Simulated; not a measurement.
**LiAu (Pm-3m): phonon inputs changed**

Wanted: the effect of changed and faulty phonon settings on LiAu (Pm-3m).

Program: an electronic-structure code. Level of theory: DFT PBEsol, scalar-relativistic, plane waves, PAW; PAW set soft_1. Results are calculated unless marked as measured.

Most raw output is cut from this account.

**1. Starting point**

Symmetry: Pm-3m, No. 221, cubic system. Conventional cell: a = 3.058 Å, b = 3.058 Å, c = 3.058 Å, α = 90.00°, β = 90.00°, γ = 90.00°. Li has 8 Au at 2.65 Å nearest. Au has 8 Li at 2.65 Å nearest. Farther neighbours are not listed.

Structure file:

```cif
data_structure
_symmetry_space_group_name_H-M 'P 1'
_symmetry_Int_Tables_number 1
_cell_length_a 3.0579
_cell_length_b 3.0579
_cell_length_c 3.0579
_cell_angle_alpha 90.000
_cell_angle_beta 90.000
_cell_angle_gamma 90.000
_cell_volume 28.59
loop_
_atom_site_label
_atom_site_type_symbol
_atom_site_fract_x
_atom_site_fract_y
_atom_site_fract_z
_atom_site_occupancy
Li1 Li 0.00000 0.00000 0.00000 1
Au2 Au 0.50000 0.50000 0.50000 1
```

**2. Zone-centre response**

The cell comes from relaxations at this level that are not shown. The zone centre comes first: it holds the modes that light can see, as far as symmetry allows. No field response is asked, since the mesh shows no gap.

input.yaml

```yaml
crystal:
  lattice:
    - [3.0579341587, 0.0, 0.0]
    - [0.0, 3.0579341587, 0.0]
    - [0.0, 0.0, 3.0579341587]
  atoms:
    - { symbol: Li, position: [0.0, 0.0, 0.0] }
    - { symbol: Au, position: [0.5, 0.5, 0.5] }
kpoints:
  mp_grid: { grid: [16, 16, 16] }
hamiltonian:
  xc: pbesol
  pseudopotentials: { kind: paw, paw: { folder: soft_1 }, xc_functional: pbe }
scf:
  occupations: { method: methfessel_paxton, width: 0.2 }
output:
  eigenvalues: true
phonons:
  method: dfpt
```

The run is started by

```
dft run input.yaml --threads 4 --pin off --max-ram 10240MiB --backend cpu --events-out ev --progress --plain --runs-dir out
```

The job ended after 9.3 s (4 threads of Intel Xeon Platinum 8488C (Sapphire Rapids), shared host; peak memory 0.77 GiB).

Numbers from this step:

```
volume per atom                                         : 14.30 Å³
gap on the k-mesh                                       : 0 eV
sum-rule residual before enforcement                    : 1.73e-4 eV/Å²
point group                                             : m-3m
highest optical mode at the zone centre (no LO-TO term) : 358.0 cm⁻¹
lowest optical zone-centre mode                         : 358.0 cm⁻¹
```

Patterns of degenerate modes are one choice out of their space. The modes at Γ (shares of kinetic energy by element, %):

```
mode  frequency (cm⁻¹)  symmetry  Li %  Au %
   1               0.0  acoustic     3    97
   2               0.0  acoustic     3    97
   3               0.0  acoustic     3    97
   4             358.0       T1u    97     3
   5             358.0       T1u    97     3
   6             358.0       T1u    97     3
```

Displacements in mode 6 (358.0 cm⁻¹), the largest set to 1:
```
Li1  0.00  0.00  1.00
Au2  0.00  0.00 -0.04
```

Before it was imposed, the acoustic sum rule was missed by 1.7e-4 eV/Å². Small misses are needed for a sound result but don't prove that mesh and cutoff are converged. The lowest optical mode is real, 358 cm⁻¹.

**3. The dispersion**

Stability and thermal properties need the whole zone. Linear response on a 4×4×4 q mesh gives force constants as far as a supercell of that size would.

input.yaml, as its differences from that of step 2:

```diff
@@ -19 +19,8 @@
   method: dfpt
+  qmesh: [4, 4, 4]
+  temperatures: { t_max: 1000, t_step: 50 }
+  qpath:
+    path:
+      - [[0.0, 0.0, 0.0], [0.0, 0.5, 0.0], [0.5, 0.5, 0.0], [0.0, 0.0, 0.0], [0.5, 0.5, 0.5], [0.0, 0.5, 0.0]]
+      - [[0.5, 0.5, 0.5], [0.5, 0.5, 0.0]]
+    npoints: 10
```

It took 5.1 min on 4 threads; peak memory 2.2 GiB; 19 min of CPU time.

Numbers from this step:

```yaml
sum_rule_residual_before_enforcement: 1.82e-4 eV/Å²
lowest_frequency_on_the_path: -7.279 cm⁻¹
highest_frequency_on_the_path_or_at_a_solved_wavevector: 429.7 cm⁻¹
lowest_mode_on_the_q_mesh_acoustic_modes_at_gamma_apart: 25.21 cm⁻¹
```

Frequencies (cm⁻¹) solved at each irreducible wavevector; negative means imaginary. Frequencies by wavevector, by row:

```
q in reciprocal lattice units  star  mode 1  mode 2  mode 3  mode 4  mode 5  mode 6
                        0 0 0     1       0       0       0     358     358     358
                     0 0 0.25     6    50.8    50.8      60     358     358   388.6
                     0 0 -0.5     3    74.5    74.5    88.5   359.2   359.2   429.7
                  0 0.25 0.25    12    25.2    64.2    75.1   353.2   369.2   390.8
                  0 0.25 -0.5    12    55.4    69.1    78.5   350.6   372.2   400.5
                  0 -0.5 -0.5     3    47.4    47.4    84.3   332.6     382     382
               0.25 0.25 0.25     8    56.2    56.2    74.3   375.9   377.7   377.7
               0.25 0.25 -0.5    12    64.1    70.1    70.8   367.8   386.3   395.2
               0.25 -0.5 -0.5     6    70.6    70.6    74.7   381.4     399     399
               -0.5 -0.5 -0.5     1    78.5    78.5    78.5   413.3   413.3   413.3
```

Symmetry leaves 10 wavevectors to solve. The lowest mode among them, the acoustic zeros apart, lies at q = (0, 0.25, 0.25) and is real, 25.2 cm⁻¹. Between them the interpolated path dips to 7i cm⁻¹.

**4. Test: a typed displacement of 0.3 Å**

The change under test: a typed displacement of 0.3 Å. A short step drowns in force noise and a long one picks up anharmonic terms. Against the base run the input also has finite displacements, to which this key belongs, in place of linear response, in the unit cell and a cap on SCF iterations.

input.yaml, the sections that differ from step 3:

```yaml
scf:
  occupations: { method: methfessel_paxton, width: 0.2 }
  max_iter: 50
phonons:
  method: fd
  supercell: [1, 1, 1]
  amplitude: 0.3
# crystal, kpoints, hamiltonian, output: as in step 3
```

Wall time 30 s (4 threads); peak memory 0.55 GiB; 1.8 min of CPU time.

This step gave:

- sum-rule residual before enforcement: 5.99e-4 eV/Å²

Patterns of degenerate modes are one choice out of their space. The modes at Γ (shares of kinetic energy by element, %):

(Unchanged from step 2.)

With finite displacements and a typed displacement of 0.3 Å in place of linear response, the modes at Γ move by less than 0.1 cm⁻¹. The program judged the typed step too long and went on with 0.01875 Å, as its log says.

**5. Test: first element's mass doubled**

The change under test: first element's mass doubled. Force constants stay, and frequencies scale with the masses. Against the base run the input also has a 2×2×2 q mesh.

input.yaml, the sections that differ from step 4:

```yaml
scf:
  occupations: { method: methfessel_paxton, width: 0.2 }
phonons:
  method: dfpt
  qmesh: [2, 2, 2]
  temperatures: { t_max: 1000, t_step: 50 }
  qpath:
    path:
      - [[0.0, 0.0, 0.0], [0.0, 0.5, 0.0], [0.5, 0.5, 0.0], [0.0, 0.0, 0.0], [0.5, 0.5, 0.5], [0.0, 0.5, 0.0]]
      - [[0.5, 0.5, 0.5], [0.5, 0.5, 0.0]]
    npoints: 10
  masses: [{ species: Li, mass: 13.88 }]
# crystal, kpoints, hamiltonian, output: as in step 4
```

Run time: 77 s. Hardware: 4 threads; peak memory 1 GiB; 4.5 min of CPU time.

This step gave:

* sum-rule residual before enforcement: 1.83e-4 eV/Å²
* lowest frequency on the path: 0 cm⁻¹
* highest frequency on the path or at a solved wavevector: 303.9 cm⁻¹
* mean frequency: 167.7 cm⁻¹
* highest optical mode at the zone centre (no LO-TO term): 257.4 cm⁻¹
* lowest optical zone-centre mode: 257.4 cm⁻¹
* lowest mode on the q mesh (acoustic modes at Γ apart): 46.6 cm⁻¹
* edges of the widest gap between branches, on path and mesh: 88.5, 235.2 cm⁻¹

Frequencies (cm⁻¹) solved at each irreducible wavevector; negative means imaginary. Frequencies by wavevector, by row:

```
q in reciprocal lattice units  star  mode 1  mode 2  mode 3  mode 4  mode 5  mode 6
                        0 0 0     1       0       0       0   257.4   257.4   257.4
                     0 0 -0.5     3    74.5    74.5    88.5     254     254   303.9
                  0 -0.5 -0.5     3    46.6    46.6    84.3   235.2   274.9   274.9
               -0.5 -0.5 -0.5     1    78.5    78.5    78.5   292.2   292.2   292.2
```

With first element's mass doubled the modes at Γ move by up to 100.6 cm⁻¹.

**6. Test: a typed displacement of 0.08 Å**

The change under test: a typed displacement of 0.08 Å. A short step drowns in force noise and a long one picks up anharmonic terms. Against the base run the input also has finite displacements, to which this key belongs, in place of linear response, in a 2×2×2 supercell.

input.yaml, as its differences from that of step 5:

```diff
@@ -18,4 +18,4 @@
 phonons:
-  method: dfpt
-  qmesh: [2, 2, 2]
+  method: fd
+  supercell: [2, 2, 2]
   temperatures: { t_max: 1000, t_step: 50 }
@@ -26,2 +26,2 @@
     npoints: 10
-  masses: [{ species: Li, mass: 13.88 }]
+  amplitude: 0.08
```

It took 4 min on 4 threads; peak memory 2.2 GiB.

The run was cut off at the time limit after its SCF cycle had converged; no result of it is taken.

The program's message: “Warning:”

**7. Test: Gaussian smearing 0.01 eV**

The change under test: Gaussian smearing 0.01 eV. Smearing changes how the states near the Fermi level or the gap screen a displacement. Against the base run the input also has a 2×2×2 q mesh.

input.yaml, as its differences from that of step 6:

```diff
@@ -14,3 +14,3 @@
 scf:
-  occupations: { method: methfessel_paxton, width: 0.2 }
+  occupations: { method: gaussian, width: 0.01 }
 output:
@@ -18,4 +18,4 @@
 phonons:
-  method: fd
-  supercell: [2, 2, 2]
+  method: dfpt
+  qmesh: [2, 2, 2]
   temperatures: { t_max: 1000, t_step: 50 }
@@ -26,2 +26 @@
     npoints: 10
-  amplitude: 0.08
```

Wall time 80 s (4 threads); peak memory 1 GiB; 4.7 min of CPU time.

This step gave:

* sum-rule residual before enforcement: 1.61e-5 eV/Å²
* highest frequency on the path or at a solved wavevector: 430.5 cm⁻¹
* mean frequency: 221.9 cm⁻¹
* highest optical mode at the zone centre (no LO-TO term): 357.5 cm⁻¹
* lowest optical zone-centre mode: 357.5 cm⁻¹
* lowest mode on the q mesh (acoustic modes at Γ apart): 50.05 cm⁻¹
* edges of the widest gap between branches, on path and mesh: 88.7, 327.6 cm⁻¹

Frequencies (cm⁻¹) solved at each irreducible wavevector; negative means imaginary. Frequencies by wavevector, by row:

```
q in reciprocal lattice units  star  mode 1  mode 2  mode 3  mode 4  mode 5  mode 6
                        0 0 0     1       0       0       0   357.5   357.5   357.5
                     0 0 -0.5     3    73.4    73.4    88.7   357.9   357.9   430.5
                  0 -0.5 -0.5     3      50      50    84.3   327.6   381.1   381.1
               -0.5 -0.5 -0.5     1    77.8    77.8    77.8   412.9   412.9   412.9
```

Patterns of degenerate modes are one choice out of their space. The modes at Γ (shares of kinetic energy by element, %):

```
mode  frequency (cm⁻¹)  symmetry  Li %  Au %
   1               0.0  acoustic     3    97
   2               0.0  acoustic     3    97
   3               0.0  acoustic     3    97
   4             357.5       T1u    97     3
   5             357.5       T1u    97     3
   6             357.5       T1u    97     3
```

With Gaussian smearing 0.01 eV the modes at Γ move by up to 0.5 cm⁻¹.

For the highest frequency on the path or at a solved wavevector, step 5 gave 304 cm⁻¹; this run, with occupations Gaussian and smearing width 0.01 eV, gives 431 cm⁻¹ (+42 %).

**8. What came out**

```json
{"highest optical mode at the zone centre (no LO-TO term), base": "358 cm⁻¹", "lowest optical zone-centre mode, base": "358 cm⁻¹", "highest optical mode at the zone centre (no LO-TO term), a typed displacement of 0.3 Å": "358 cm⁻¹", "lowest optical zone-centre mode, a typed displacement of 0.3 Å": "358 cm⁻¹", "highest optical mode at the zone centre (no LO-TO term), first element's mass doubled": "257 cm⁻¹", "lowest optical zone-centre mode, first element's mass doubled": "257 cm⁻¹", "highest optical mode at the zone centre (no LO-TO term), Gaussian smearing 0.01 eV": "358 cm⁻¹", "lowest optical zone-centre mode, Gaussian smearing 0.01 eV": "358 cm⁻¹"}
```

Of the tests that ran, the largest move (100.6 cm⁻¹) comes with first element's mass doubled. With finite displacements and a typed displacement of 0.3 Å in place of linear response, the modes at Γ move by less than 0.1 cm⁻¹. The program judged the typed step too long and went on with 0.01875 Å, as its log says. With first element's mass doubled the modes at Γ move by up to 100.6 cm⁻¹. With a typed displacement of 0.08 Å the run was stopped at its time limit after 241 s, which says nothing on the setting. With Gaussian smearing 0.01 eV the modes at Γ move by up to 0.5 cm⁻¹. With no gap, or one that is small against the smearing, the frequencies hang on the k mesh and the smearing, most of all near Kohn anomalies. Spin-orbit coupling is left out, which can matter for the heavy elements here. The PAW files were made for PBE and serve the other functionals too. A phonon run warned that its eigensolver left some bands unconverged in a pass. These are harmonic frequencies at zero temperature: anharmonic shifts, linewidths and thermal expansion are left out.

[Logs are printed without paths, hosts, clocks, repeated set-up lines and the standing remarks that a program may print on its own settings, such as how far it seeks lower states.]

[Hosts, paths, dates, database ids (printed as entryN), source tags and the programs' standing remarks are cut or masked in the printed files.]
